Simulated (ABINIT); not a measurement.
## AlP (F-43m): G0W0 with ABINIT, start to end

Wanted: ground state, empty states, screening and self-energy for AlP (F-43m).

Method: PBE and many-body steps on it, plane waves, in ABINIT 10.8.3.

**1. Set-up**

Symmetry: F-43m, No. 216, cubic system. The conventional cell has a = 5.473 Å, b = 5.473 Å, c = 5.473 Å, α = 90.00°, β = 90.00°, γ = 90.00°. Al has 4 P at 2.37 Å nearest. Nearest to P lie 4 Al at 2.37 Å. Farther neighbours are not listed.

Coordinates:

```cif
data_structure
_symmetry_space_group_name_H-M 'F-43m'
_symmetry_Int_Tables_number 216
_cell_length_a 5.4730
_cell_length_b 5.4730
_cell_length_c 5.4730
_cell_angle_alpha 90.000
_cell_angle_beta 90.000
_cell_angle_gamma 90.000
_cell_volume 163.93
loop_
_atom_site_label
_atom_site_type_symbol
_atom_site_symmetry_multiplicity
_atom_site_Wyckoff_symbol
_atom_site_fract_x
_atom_site_fract_y
_atom_site_fract_z
_atom_site_occupancy
Al1 Al 4 a 0.00000 0.00000 0.00000 1
P1 P 4 c 0.25000 0.25000 0.25000 1
```

The cell and positions are those that the Materials Project relaxed with its own functionals (PBE, PBE+U or r2SCAN), kept fixed.

**2. Ground state**

This step: ABINIT 10.8.3; DFT, PBE, plane waves, norm-conserving pseudopotentials.

The ground-state density comes first.

File run.abi:

```
acell 3*1.0 Angstrom
rprim 
  -0.000000000000 2.736483713000 2.736483713000
  2.736483713000 -0.000000000000 2.736483713000
  2.736483713000 2.736483713000 -0.000000000000
ntypat 2
znucl 13 15
natom 2
typat 1 2
xred 
  0.000000000000 0.000000000000 0.000000000000
  0.750000000000 0.750000000000 0.750000000000
pp_dirpath "pseudos"
pseudos "Al.upf, P.upf"
ecut 18
ngkpt 6 6 6
nshiftk 1
shiftk 0 0 0
kptopt 1
chksymbreak 0
nband 9
occopt 1
tolvrs 1e-10
nstep 60
prtwf 0
optforces 0
optstress 0
indata_prefix "in"
outdata_prefix "out"
tmpdata_prefix "tmp"
```

Launch:

```sh
$ OMP_NUM_THREADS=1 mpirun -n 8 abinit run.abi > log
```

Numbers of over 12 decimals in the logs are rounded to 6 here.

Log:

```text
.Version 10.8.3 of ABINIT. v10.8.2 released Aug 2026.

 Symmetries : space group F-4 3 m (#216); Bravais cF (face-center cubic)
================================================================================
 Values of the parameters that define the memory need of the present run
     intxc =       0    ionmov =       0      iscf =       7    lmnmax =       6
     lnmax =       6     mgfft =      30  mpssoang =       3    mqgrid =    3001
     natom =       2  nloc_mem =       1    nspden =       1   nspinor =       1
    nsppol =       1      nsym =      24    n1xccc =    2501    ntypat =       2
    occopt =       1   xclevel =       2
-    mband =           9        mffmem =           1         mkmem =           2
       mpw =        1018          nfft =       27000          nkpt =          16
================================================================================
  Rough estimation (10% accuracy) of disk space for files :
================================================================================

--------------------------------------------------------------------------------
------------- Echo of variables that govern the present computation ------------
--------------------------------------------------------------------------------
 -outvars: echo values of preprocessed input variables --------
            acell      1.8897261259E+00  1.8897261259E+00  1.8897261259E+00 Bohr

      chksymbreak           0
             ecut      1.80000000E+01 Hartree
-          fftalg         312

              ixc     -101130
              kpt      0.00000000E+00  0.00000000E+00  0.00000000E+00
                       1.66666667E-01  0.00000000E+00  0.00000000E+00
                       3.33333333E-01  0.00000000E+00  0.00000000E+00
                       5.00000000E-01  0.00000000E+00  0.00000000E+00
                       1.66666667E-01  1.66666667E-01  0.00000000E+00
                       3.33333333E-01  1.66666667E-01  0.00000000E+00
                       5.00000000E-01  1.66666667E-01  0.00000000E+00
                      -3.33333333E-01  1.66666667E-01  0.00000000E+00
                      -1.66666667E-01  1.66666667E-01  0.00000000E+00
   [... 5 further rows ...]
                      -3.33333333E-01  3.33333333E-01  1.66666667E-01
                      -3.33333333E-01  5.00000000E-01  1.66666667E-01
         kptrlatt        6    0    0      0    6    0      0    0    6
          kptrlen      4.38791275E+01
P           mkmem           2
            natom           2
            nband           9
            ngfft          30      30      30
             nkpt          16
            nstep          60
             nsym          24
           ntypat           2
              occ      2.000000  2.000000  2.000000  2.000000  0.000000  0.000000
[...]
optforces           0
        optstress           0
            prtwf           0
            rprim     -0.0000000000E+00  2.7364837130E+00  2.7364837130E+00
[...]
spgroup         216

           tolvrs      1.00000000E-10

             xred      0.0000000000E+00  0.0000000000E+00  0.0000000000E+00
[...]
znucl       13.00000   15.00000

================================================================================

 chkinp: Checking input parameters for consistency.

================================================================================
== DATASET  1 ==================================================================
-   mpi_nproc: 8, omp_nthreads: 1 (-1 if OMP is not activated)

--- !DatasetInfo
iteration_state: {dtset: 1, }
dimensions: {natom: 2, nkpt: 16, mband: 9, nsppol: 1, nspinor: 1, nspden: 1, mpw: 1018, }
cutoff_energies: {ecut:  18.0, pawecutdg:  -1.0, }
electrons: {nelect:   8.00000000E+00, charge:   0.00000000E+00, occopt:   1.00000000E+00, tsmear:   1.00000000E-02, }

 Real(R)+Recip(G) space primitive vectors, cartesian coordinates (Bohr,Bohr^-1):
 R(1)=  0.0000000  5.1712048  5.1712048  G(1)= -0.0966893  0.0966893  0.0966893
 R(2)=  5.1712048  0.0000000  5.1712048  G(2)=  0.0966893 -0.0966893  0.0966893
 R(3)=  5.1712048  5.1712048  0.0000000  G(3)=  0.0966893  0.0966893 -0.0966893
 Unit cell volume ucvol=  2.7657008E+02 bohr^3
 Angles (23,13,12)=  6.00000000E+01  6.00000000E+01  6.00000000E+01 degrees

 getcut: wavevector=  0.0000  0.0000  0.0000  ngfft=  30  30  30
         ecut(hartree)=     18.000   => boxcut(ratio)=   2.15028

--- Pseudopotential description ------------------------------------------------
- Al Generated using ONCVPSP code by D. R. Hamann
- 13.00000   3.00000  171031                  znucl, zion, pspdat
12 -101130 2 -1 1876                          pspcod,pspxc,lmax,lloc,mmax
     nproj     2     2     2
  pspatm : epsatm=    4.08140545
         --- l  ekb(1:nproj) -->
[...]
pspatm: atomic psp has been read  and splines computed

- P Generated using ONCVPSP code by D. R. Hamann
- 15.00000   5.00000  171031                  znucl, zion, pspdat
12 -101130 2 -1 1298                          pspcod,pspxc,lmax,lloc,mmax
     nproj     2     2     2
  pspatm : epsatm=    8.05910421
         --- l  ekb(1:nproj) -->
[...]
2   -3.154982   -0.827415
 pspatm: atomic psp has been read  and splines computed

   9.71240773E+01                                ecore*ucvol(ha*bohr**3)
--------------------------------------------------------------------------------

_setup2: Arith. and geom. avg. npw (full set) are    1007.847    1007.817

================================================================================

--- !BeginCycle
iteration_state: {dtset: 1, }
solver: {iscf: 7, nstep: 60, nline: 4, wfoptalg: 0, }
tolerances: {tolvrs: 1.00E-10, }

     iter   Etot(hartree)      deltaE(h)  residm     vres2
 ETOT  1  -9.271595    -9.272E+00 2.919E-02 3.310E+01
 ETOT  2  -9.287812    -1.622E-02 1.366E-03 1.595E+00
 ETOT  3  -9.288314    -5.019E-04 4.951E-04 1.189E-02
 ETOT  4  -9.288316    -1.892E-06 6.503E-05 9.839E-04
 ETOT  5  -9.288316    -1.088E-07 3.692E-05 4.285E-05
 ETOT  6  -9.288316    -3.505E-09 8.084E-05 2.728E-07
 ETOT  7  -9.288316    -2.044E-11 1.120E-05 4.872E-09
 ETOT  8  -9.288316    -4.121E-13 9.513E-05 2.872E-10
 ETOT  9  -9.288316     1.066E-14 1.164E-05 5.557E-12

 At SCF step    9       vres2   =  5.56E-12 < tolvrs=  1.00E-10 =>converged.

--- !ResultsGS
iteration_state: {dtset: 1, }
comment   : Summary of ground state results
lattice_vectors:
- [ -0.0000000,   5.1712048,   5.1712048, ]
- [  5.1712048,  -0.0000000,   5.1712048, ]
- [  5.1712048,   5.1712048,  -0.0000000, ]
lattice_lengths: [   7.31319,    7.31319,    7.31319, ]
lattice_angles: [ 60.000,  60.000,  60.000, ] # degrees, (23, 13, 12)
lattice_volume:   2.7657008E+02
convergence: {deltae:  1.066E-14, res2:  5.557E-12, residm:  1.164E-05, diffor:  0.000E+00, }
etotal    :  -9.28831606E+00
entropy   :   0.00000000E+00
fermie    :   1.38700352E-01
cartesian_stress_tensor: null
pressure_GPa: null
xred      :
- [  0.0000E+00,   0.0000E+00,   0.0000E+00, Al]
- [  7.5000E-01,   7.5000E-01,   7.5000E-01,  P]
cartesian_forces: null
force_length_stats: {min: null, max: null, mean: null, }

 Integrated electronic density in atomic spheres:
 ------------------------------------------------
 Atom  Sphere_radius  Integrated_density
    1        2.00000          0.92277139
    2        2.00000          2.87110995
================================================================================

 ----iterations are completed or convergence reached----

 Mean square residual over all n,k,spin=   13.520E-08; max=  11.636E-06
 reduced coordinates (array xred) for    2 atoms
       0.000000000000      0.000000000000      0.000000000000
       0.750000000000      0.750000000000      0.750000000000
 rms dE/dt=  0.0000E+00; max dE/dt=  0.0000E+00; dE/dt below (all hartree)
    1       0.000000000000      0.000000000000      0.000000000000
    2       0.000000000000      0.000000000000      0.000000000000

 cartesian coordinates (angstrom) at end:
    1      0.000000     0.000000     0.000000
    2      4.104726     4.104726     4.104726
 length scales=  1.889726125908  1.889726125908  1.889726125908 bohr
              =  1.000000000000  1.000000000000  1.000000000000 angstroms
 prteigrs : about to open file out_EIG
 Fermi (or HOMO) energy (hartree) =   0.13870   Average Vxc (hartree)=  -0.33197
 Eigenvalues (hartree) for nkpt=  16  k points:
 kpt#   1, nband=  9, wtk=  0.00463, kpt=  0.0000  0.0000  0.0000 (reduced coord)
  -0.28277    0.13870    0.13870    0.13870    0.25714    0.30584    0.30584    0.30584
   0.46234
 prteigrs : prtvol=0 or 1, do not print more k-points.

--- !EnergyTerms
iteration_state     : {dtset: 1, }
comment             : Components of total free energy in Hartree
kinetic             :  3.38843243021805E+00
hartree             :  9.28254926937728E-01
xc                  : -3.14767749432596E+00
Ewald energy        : -8.69929725170264E+00
psp_core            :  3.51173475061541E-01
local_psp           : -3.51365468136578E+00
non_local_psp       :  1.40445253810723E+00
total_energy        : -9.28831605706985E+00
total_energy_eV     : -2.52747955803675E+02
band_energy         : -1.92329698213370E-01

== END DATASET(S) ==============================================================
================================================================================

 -outvars: echo values of variables after computation  --------
           etotal     -9.2883160571E+00
            nband           9
             nkpt          16
          spgroup         216
 [... the other variables as echoed above ...]

 Calculation completed.
```

It took 2.3 s on 8 MPI ranks of Intel Xeon 6975P-C (Granite Rapids), shared host; peak memory 0.07 GiB.

This step gave:

* total energy: -252.7480 eV
* gap: 1.588 eV
* k of the valence top: 0, 0, 0
* k of the conduction bottom: 0.5, 0.5, 0
* least direct gap: 3.223 eV

The gap is indirect, with the least direct gap 1.64 eV higher.

(Part 1 of 3 ends here.)

[Paths, hosts, dates, memory and timing lines, banners, echoed tables and standing remarks are left out of the program output.]

[Logs are printed without paths, hosts, clocks, repeated set-up lines and the standing remarks that a program may print on its own settings, such as how far it seeks lower states.]

[Runs of the session that timed out or met a known fault of the program may be left out.]

[Hosts, paths, dates, database ids (printed as entryN), source tags and the programs' standing remarks are cut or masked in the printed files.]

[G0W0 gaps are taken among the corrected bands and points alone; a level outside them can change the order at an edge.]

[Where the unnamed code stands beside ABINIT at settings called matched, ABINIT's density can come from a denser mesh and the files from another edition; pairs whose starting gaps differed by over 0.03 eV were left out, so agreement reads better than it is.]
